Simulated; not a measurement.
**Y_Hf in HfO2 (P2_1/c), charge +1**

Aim: the structure, spin and electronic states of Y_Hf in HfO2 (P2_1/c) with charge +1. The model is a cell of 96 host atoms with 1 Hf taken out and 1 Y put in.

Program: an electronic-structure code. Level of theory: plane-wave PAW DFT, r2SCAN; relaxation and single points of a defect supercell at fixed charge in a uniform background. Results are calculated unless marked as measured.

## (1) The structure

The cell holds 96 atoms: 31 Hf, 64 O and 1 Y. Cell: a = 10.229 Å, b = 10.363 Å, c = 10.593 Å, α = 90.0°, β = 99.5°, γ = 90.0°. It derives from HfO2 (space group P2_1/c). Nearest the centre at fractional (0.638, 0.521, 0.604): Y88 at 0.00 Å, O93 at 2.04 Å, O22 at 2.05 Å, O68 at 2.14 Å, O84 at 2.14 Å, O91 at 2.16 Å, O53 at 2.24 Å, O90 at 2.25 Å. The cell carries charge +1.

The host's dielectric constants go in as inputs: principal values (4.68, 5.06, 5.10) for the electrons alone, principal values (15.30, 19.46, 21.76) with the ions, computed on the host (DFPT, PBEsol, on the r2SCAN cell), and a cell off the functional's own equilibrium shifts the ionic part.

The cell's shortest repeat is 10.2 Å.

## (2) Relaxation, r2SCAN

Each atom starts 0.05 Å or so off its site in a random direction. Forces are taken at one point at (¼, ¼, ¼). The cell holds 1 electron fewer than the neutral one, with a uniform background that keeps it neutral on the whole.

The input, qp1.relax/input.yaml:

```yaml
crystal:
  lattice:
    - [10.22945049, 0.0, 0.00878192]
    - [0.0, 10.36262867, 0.0]
    - [-1.7504376, 0.0, 10.44767514]
  atoms:
    - { symbol: Hf, position: [0.13808867, 0.22908642, 0.35413071] }
    - { symbol: Hf, position: [0.36191133, 0.47908642, 0.39586929] }
    - { symbol: Hf, position: [0.36191133, 0.27091358, 0.14586929] }
    - { symbol: Hf, position: [0.13808867, 0.02091358, 0.10413071] }
    - { symbol: O, position: [0.22399849, 0.37118579, 0.48921096] }
    - { symbol: O, position: [0.27600151, 0.12118579, 0.26078904] }
    - { symbol: O, position: [0.27600151, 0.12881421, 0.01078904] }
    - { symbol: O, position: [0.22399849, 0.37881421, 0.23921096] }
    - { symbol: O, position: [0.03497133, 0.16673768, 0.17213161] }
    - { symbol: O, position: [0.46502867, 0.41673768, 0.07786839] }
    - { symbol: O, position: [0.46502867, 0.33326232, 0.32786839] }
    - { symbol: O, position: [0.03497133, 0.08326232, 0.42213161] }
    - { symbol: Hf, position: [0.13808867, 0.22908642, 0.85413071] }
    - { symbol: Hf, position: [0.36191133, 0.47908642, 0.89586929] }
    - { symbol: Hf, position: [0.36191133, 0.27091358, 0.64586929] }
    - { symbol: Hf, position: [0.13808867, 0.02091358, 0.60413071] }
    - { symbol: O, position: [0.22399849, 0.37118579, 0.98921096] }
    - { symbol: O, position: [0.27600151, 0.12118579, 0.76078904] }
    - { symbol: O, position: [0.27600151, 0.12881421, 0.51078904] }
    - { symbol: O, position: [0.22399849, 0.37881421, 0.73921096] }
    - { symbol: O, position: [0.03497133, 0.16673768, 0.67213161] }
    - { symbol: O, position: [0.46502867, 0.41673768, 0.57786839] }
    - { symbol: O, position: [0.46502867, 0.33326232, 0.82786839] }
    - { symbol: O, position: [0.03497133, 0.08326232, 0.92213161] }
    - { symbol: Hf, position: [0.13808867, 0.72908642, 0.35413071] }
    - { symbol: Hf, position: [0.36191133, 0.97908642, 0.39586929] }
    - { symbol: Hf, position: [0.36191133, 0.77091358, 0.14586929] }
    - { symbol: Hf, position: [0.13808867, 0.52091358, 0.10413071] }
    - { symbol: O, position: [0.22399849, 0.87118579, 0.48921096] }
    - { symbol: O, position: [0.27600151, 0.62118579, 0.26078904] }
    - { symbol: O, position: [0.27600151, 0.62881421, 0.01078904] }
    - { symbol: O, position: [0.22399849, 0.87881421, 0.23921096] }
    - { symbol: O, position: [0.03497133, 0.66673768, 0.17213161] }
    - { symbol: O, position: [0.46502867, 0.91673768, 0.07786839] }
    - { symbol: O, position: [0.46502867, 0.83326232, 0.32786839] }
    - { symbol: O, position: [0.03497133, 0.58326232, 0.42213161] }
    - { symbol: Hf, position: [0.13808867, 0.72908642, 0.85413071] }
    - { symbol: Hf, position: [0.36191133, 0.97908642, 0.89586929] }
    - { symbol: Hf, position: [0.36191133, 0.77091358, 0.64586929] }
    - { symbol: Hf, position: [0.13808867, 0.52091358, 0.60413071] }
    - { symbol: O, position: [0.22399849, 0.87118579, 0.98921096] }
    - { symbol: O, position: [0.27600151, 0.62118579, 0.76078904] }
    - { symbol: O, position: [0.27600151, 0.62881421, 0.51078904] }
    - { symbol: O, position: [0.22399849, 0.87881421, 0.73921096] }
    - { symbol: O, position: [0.03497133, 0.66673768, 0.67213161] }
    - { symbol: O, position: [0.46502867, 0.91673768, 0.57786839] }
[... 2 lines left out ...]
    - { symbol: Hf, position: [0.63808867, 0.22908642, 0.35413071] }
    - { symbol: Hf, position: [0.86191133, 0.47908642, 0.39586929] }
    - { symbol: Hf, position: [0.86191133, 0.27091358, 0.14586929] }
    - { symbol: Hf, position: [0.63808867, 0.02091358, 0.10413071] }
[... 8 lines left out ...]
    - { symbol: Hf, position: [0.63808867, 0.22908642, 0.85413071] }
    - { symbol: Hf, position: [0.86191133, 0.47908642, 0.89586929] }
    - { symbol: Hf, position: [0.86191133, 0.27091358, 0.64586929] }
    - { symbol: Hf, position: [0.63808867, 0.02091358, 0.60413071] }
[... 8 lines left out ...]
    - { symbol: Hf, position: [0.63808867, 0.72908642, 0.35413071] }
    - { symbol: Hf, position: [0.86191133, 0.97908642, 0.39586929] }
    - { symbol: Hf, position: [0.86191133, 0.77091358, 0.14586929] }
    - { symbol: Hf, position: [0.63808867, 0.52091358, 0.10413071] }
[... 8 lines left out ...]
    - { symbol: Hf, position: [0.63808867, 0.72908642, 0.85413071] }
    - { symbol: Hf, position: [0.86191133, 0.97908642, 0.89586929] }
    - { symbol: Hf, position: [0.86191133, 0.77091358, 0.64586929] }
    - { symbol: "Y", position: [0.63808867, 0.52091358, 0.60413071] }
    - { symbol: O, position: [0.72399849, 0.87118579, 0.98921096] }
    - { symbol: O, position: [0.77600151, 0.62118579, 0.76078904] }
    - { symbol: O, position: [0.77600151, 0.62881421, 0.51078904] }
    - { symbol: O, position: [0.72399849, 0.87881421, 0.73921096] }
    - { symbol: O, position: [0.53497133, 0.66673768, 0.67213161] }
    - { symbol: O, position: [0.96502867, 0.91673768, 0.57786839] }
    - { symbol: O, position: [0.96502867, 0.83326232, 0.82786839] }
    - { symbol: O, position: [0.53497133, 0.58326232, 0.92213161] }
  host:
    repeats: [2, 2, 2]
    atoms:
      - { symbol: Hf, position: [0.27617734, 0.45817284, 0.70826142] }
      - { symbol: Hf, position: [0.72382266, 0.95817284, 0.79173858] }
      # ... 10 more atoms of the perfect host
total_charge: 1
basis:
  ecutwfc: 500
  xc_grid: 2
hamiltonian:
  xc: r2scan
  pseudopotentials: { kind: paw, paw: { folder: soft_1 } }
kpoints:
  mp_grid: { grid: [1, 1, 1], shift: [0.25, 0.25, 0.25] }
scf:
  occupations: { method: fixed }
  max_iter: 80
output:
  forces: true
  charged_corrections:
    epsilon: [[5.04, 0.0, 0.14], [0.0, 5.06, 0.0], [0.14, 0.0, 4.74]]
    static_epsilon: [[21.35, 0.0, 1.58], [0.0, 19.46, 0.0], [1.58, 0.0, 15.71]]
    defect_position: [0.638089, 0.520914, 0.604131]
relax:
  f_tol: 0.02
  max_steps: 80
  random_displacement: { amplitude: 0.05, seed: 9812 }
checkpoint:
  write: "../qp1.relax.run"
  compress: false
  write_wavefunctions: true
  write_every: 100000
```

Started as:

```
$ dft run input.yaml --threads 32 --pin off --max-ram 56524MiB --backend cuda --events-out ev --progress --plain --runs-dir out --max-vram 78GiB
```

Numbers of over 12 decimals in the logs are rounded to 6 here.

The log of the run:

```text
[... repeated set-up lines and file paths are left out, and long positions are rounded to six places ...]
Engine: dft, aarch64-unknown-linux-gnu
Pseudopotentials: kind: paw
Pseudopotential: Hf, paw, valence charge 26, recommended cutoff 500 eV (meta_gga), soft_1/Hf.paw
Pseudopotential: O, paw, valence charge 6, recommended cutoff 500 eV (meta_gga), soft_1/O.paw
Pseudopotential: Y, paw, valence charge 11, recommended cutoff 500 eV (meta_gga), soft_1/Y.paw
Functional definition: r2SCAN
  parameter k0 = 0.174
  parameter k1 = 0.065
  parameter a1 = 4.9479
  exchange = r2scan_x(k0 = k0, k1 = k1, a1 = a1)
  correlation = r2scan_c
[...]
Crystal: 96 atoms, lattice volume = 1107.655 Å³
Basis set: ecut = 500 eV, 28081 PW (Γ), exchange–correlation on 150×160×160 points (8 copies of the dense FFT grid, shifted against one another)
Bands: 720, of which v1, the nominal top of the filled ones, is band 600 counted from 1 (599 counted from 0)
Symmetry: 1 space group operations
k-points: 1
Non-local potential: Hf, projectors of the file, l = 0: 3, l = 1: 2, l = 2: 2, l = 3: 3
Non-local potential: O, projectors of the file, l = 0: 2, l = 1: 2, l = 2: 1
Non-local potential: Y, projectors of the file, l = 0: 3, l = 1: 2, l = 2: 2, l = 3: 1
PAW form: soft (Blöchl's): semilocal exchange-correlation on the pseudo side does not see the compensation charge
PAW frozen core: Hf, regenerated for the run's functional (the file was generated under x = pbe(κ = 0.804, μ = 0.219515), c = pbe(β = 0.066725))
PAW frozen core: O, regenerated for the run's functional (the file was generated under x = pbe(κ = 0.804, μ = 0.219515), c = pbe(β = 0.066725))
PAW frozen core: Y, regenerated for the run's functional (the file was generated under x = pbe(κ = 0.804, μ = 0.219515), c = pbe(β = 0.066725))
PAW one-centre angular grid: Hf, 974 points (default); XC on 224 Gauss nodes
PAW one-centre angular grid: O, 302 points (default); XC on 160 Gauss nodes
PAW one-centre angular grid: Y, 590 points (default); XC on 160 Gauss nodes
Initial density: superposition of atomic densities (chi_scale 0.1, normalization cell, long waves kept (reshape's long-wave potential 0.18 eV rms))
Initial wavefunctions: pseudopotential atomic-orbital guess
[...]
Functional: x = r2scan, c = r2scan; τ floored in thin density (d = 2e-4 eV/Å³)
SCF iter   1: F=—  HF=-528215.579210 eV  |F-HF|=—  |Δ(HF+E_count)|=         —  Δρ=9.44e-2  dr2=8.24e1  dr2_τ=5.28e0  ethr=3.10e-3  ⟨swp⟩=4.0  Hψ=1944  notcnv=0  defer=116
preconditioner: auto → Resta (q_TF=auto, 2.765 Å⁻¹)  ε∞=4.5  [insulator: Δε(μ)=0.119 eV  Ē_g=20.069 eV  n_scr=410 (ndim 8)  ℏωp=37.6 eV  f_vac=0.006  ε∞_Penn≈4.5]
SCF iter   2: F=—  HF=-528205.128240 eV  |F-HF|=—  |Δ(HF+E_count)|=    1.05e1  Δρ=5.03e-2  dr2=2.86e1  dr2_τ=1.89e0  ethr=3.10e-3  ⟨swp⟩=3.0  Hψ=1406  notcnv=0  defer=116
[...]
SCF iter  19: F=-528201.237806 eV  HF=-528201.237811 eV  |F-HF|=5.46e-6  |Δ(HF+E_count)|=   1.79e-7  Δρ=2.25e-5  dr2=7.37e-6  dr2_τ=5.26e-7  ethr=8.33e-10  ⟨swp⟩=3.0  Hψ=1983  notcnv=0
SCF 1 converged in 19 iterations: F = -528201.237806 eV  dr2 = 7.37e-6
  greatest PAW one-centre occupation: 0.999 electrons in one spin orbital (limit 2), on the Hf atom at site 73 (counted from 0), in its partial waves of l = 3
relax step   1: F+E_penalty+E_count = -528201.23780600 eV  Δ(F+E_penalty+E_count) = +0.000e0 eV  max|allowed force component| = 2.618e0 eV/Å  Δτ_max = 0.0000 Å  (19 SCF iters, dr2 threshold 1.00e-5 eV, accepted)
[... the SCF cycles and remarks between the steps are left out from here to the last step ...]
relax step   2: F+E_penalty+E_count = -528203.85345965 eV  Δ(F+E_penalty+E_count) = -2.616e0 eV  max|allowed force component| = 7.897e-1 eV/Å  Δτ_max = 0.1953 Å  (13 SCF iters, dr2 threshold 1.00e-4 eV, accepted)
relax step   3: F+E_penalty+E_count = -528204.44591010 eV  Δ(F+E_penalty+E_count) = -5.925e-1 eV  max|allowed force component| = 1.666e-1 eV/Å  Δτ_max = 0.0814 Å  (14 SCF iters, dr2 threshold 3.90e-5 eV, accepted)
relax step   4: F+E_penalty+E_count = -528204.45784510 eV  Δ(F+E_penalty+E_count) = -1.194e-2 eV  max|allowed force component| = 8.963e-2 eV/Å  Δτ_max = 0.0230 Å  (15 SCF iters, dr2 threshold 1.73e-6 eV, accepted)
relax step   5: F+E_penalty+E_count = -528204.46053887 eV  Δ(F+E_penalty+E_count) = -2.694e-3 eV  max|allowed force component| = 2.716e-2 eV/Å  Δτ_max = 0.0083 Å  (11 SCF iters, dr2 threshold 5.02e-7 eV, accepted)
[...]
SCF 6 converged in 9 iterations: F = -528204.460819 eV  dr2 = 4.54e-8
relax step   6: F+E_penalty+E_count = -528204.46081937 eV  Δ(F+E_penalty+E_count) = -2.805e-4 eV  max|allowed force component| = 7.995e-3 eV/Å  Δτ_max = 0.0020 Å  (9 SCF iters, accepted)
[...]
SCF 7 converged in 4 iterations: F = -528204.460819 eV  dr2 = 5.67e-9
[...]
SCF converged after 4 iterations
[...]
- { symbol: Hf, position: [0.360281, 0.771042, 0.647188] }
    - { symbol: Hf, position: [0.138946, 0.519860, 0.604248] }
    - { symbol: O, position: [0.224404, 0.871170, 0.990830] }
    - { symbol: O, position: [0.276158, 0.621270, 0.761102] }
    - { symbol: O, position: [0.275448, 0.629269, 0.510422] }
    - { symbol: O, position: [0.222847, 0.879104, 0.740492] }
    - { symbol: O, position: [0.035153, 0.666259, 0.672581] }
    - { symbol: O, position: [0.464276, 0.918153, 0.578775] }
    - { symbol: O, position: [0.464571, 0.836069, 0.831306] }
    - { symbol: O, position: [0.035612, 0.584197, 0.923041] }
    - { symbol: Hf, position: [0.640264, 0.228770, 0.354449] }
    - { symbol: Hf, position: [0.861401, 0.480087, 0.395744] }
    - { symbol: Hf, position: [0.861295, 0.271042, 0.145866] }
    - { symbol: Hf, position: [0.639410, 0.020544, 0.104196] }
    - { symbol: O, position: [0.731484, 0.364333, 0.486540] }
    - { symbol: O, position: [0.776260, 0.120988, 0.260781] }
    - { symbol: O, position: [0.776132, 0.129214, 0.010524] }
    - { symbol: O, position: [0.723592, 0.378570, 0.238722] }
    - { symbol: O, position: [0.534467, 0.165812, 0.171898] }
    - { symbol: O, position: [0.966742, 0.415451, 0.077748] }
    - { symbol: O, position: [0.965285, 0.334024, 0.326831] }
    - { symbol: O, position: [0.533409, 0.085192, 0.422755] }
    - { symbol: Hf, position: [0.640522, 0.229970, 0.854698] }
    - { symbol: Hf, position: [0.862146, 0.479429, 0.895941] }
    - { symbol: Hf, position: [0.863448, 0.269065, 0.646345] }
    - { symbol: Hf, position: [0.639515, 0.019878, 0.605095] }
    - { symbol: O, position: [0.724417, 0.371889, 0.991257] }
    - { symbol: O, position: [0.777076, 0.119023, 0.760955] }
    - { symbol: O, position: [0.776321, 0.125556, 0.511574] }
    - { symbol: O, position: [0.732246, 0.370526, 0.747106] }
    - { symbol: O, position: [0.534659, 0.165993, 0.672835] }
    - { symbol: O, position: [0.965864, 0.417520, 0.579556] }
    - { symbol: O, position: [0.971151, 0.335893, 0.828221] }
    - { symbol: O, position: [0.533890, 0.084381, 0.922985] }
    - { symbol: Hf, position: [0.639676, 0.729204, 0.353794] }
    - { symbol: Hf, position: [0.860695, 0.978604, 0.396560] }
    - { symbol: Hf, position: [0.861188, 0.770061, 0.145598] }
    - { symbol: Hf, position: [0.639739, 0.520392, 0.104033] }
    - { symbol: O, position: [0.722020, 0.872091, 0.489957] }
    - { symbol: O, position: [0.775463, 0.620443, 0.258290] }
    - { symbol: O, position: [0.775743, 0.628747, 0.011193] }
    - { symbol: O, position: [0.724139, 0.878799, 0.239431] }
    - { symbol: O, position: [0.534833, 0.668434, 0.168775] }
    - { symbol: O, position: [0.966198, 0.915659, 0.078236] }
    - { symbol: O, position: [0.965146, 0.833314, 0.327970] }
    - { symbol: O, position: [0.527940, 0.587060, 0.412044] }
    - { symbol: Hf, position: [0.638730, 0.730806, 0.854123] }
    - { symbol: Hf, position: [0.862184, 0.978941, 0.895875] }
    - { symbol: Hf, position: [0.860687, 0.768562, 0.645448] }
    - { symbol: Y, position: [0.639346, 0.516743, 0.605288] }
    - { symbol: O, position: [0.724632, 0.872201, 0.990016] }
    - { symbol: O, position: [0.781893, 0.625550, 0.766436] }
    - { symbol: O, position: [0.781797, 0.633599, 0.503823] }
    - { symbol: O, position: [0.724254, 0.878757, 0.739915] }
    - { symbol: O, position: [0.532276, 0.675917, 0.675540] }
    - { symbol: O, position: [0.965438, 0.914868, 0.577689] }
    - { symbol: O, position: [0.967393, 0.835490, 0.827811] }
    - { symbol: O, position: [0.534565, 0.583528, 0.920933] }
```

Elapsed: 11 s, on 1 × NVIDIA GB200 with 32 threads of Arm Neoverse V2, shared host; peak memory 2.7 GiB.

Step by step:

```csv
step,energy less that of the first step (eV),largest force component (eV/Å)
1,0.0000,2.6183
2,-2.6157,0.7897
3,-3.2081,0.1666
4,-3.2200,0.0896
5,-3.2227,0.0272
6,-3.2230,0.0080
```

The atoms that moved most (Å, from the sites as typed, ahead of the random displacement, the mean shift of all atoms taken out):

```csv
atom,dx,dy,dz,length
O68,0.070,-0.086,0.080,0.137
O22,-0.107,-0.049,-0.052,0.129
O84,-0.055,0.039,-0.108,0.127
O91,0.070,0.049,-0.075,0.114
O53,0.080,-0.071,-0.030,0.111
O93,-0.035,0.095,0.034,0.106
O90,0.049,0.045,0.057,0.088
O5,-0.075,-0.010,-0.011,0.076
```

The largest force component ends at 0.0080 eV/Å, within the tolerance of 0.02 eV/Å. The energy fell by 3.22 eV, counted from the randomly displaced start.

Neighbours of Y88 at the end:

```csv
atom,distance (Å)
O22,2.164
O93,2.178
O68,2.233
O84,2.292
O91,2.293
O53,2.314
O90,2.344
Hf2,3.351
```

[end of part 1 of 2]

[Logs are printed without paths, hosts, clocks, repeated set-up lines and the standing remarks that a program may print on its own settings, such as how far it seeks lower states.]

[Hosts, paths, dates, database ids (printed as entryN), source tags and the programs' standing remarks are cut or masked in the printed files.]

[A defect's name tells the site on which it was built; relaxed atoms can leave that site.]

[For some hosts the program warned that the k-mesh of the response run may be too coarse for force constants and the static dielectric constant; such warnings are not shown here.]
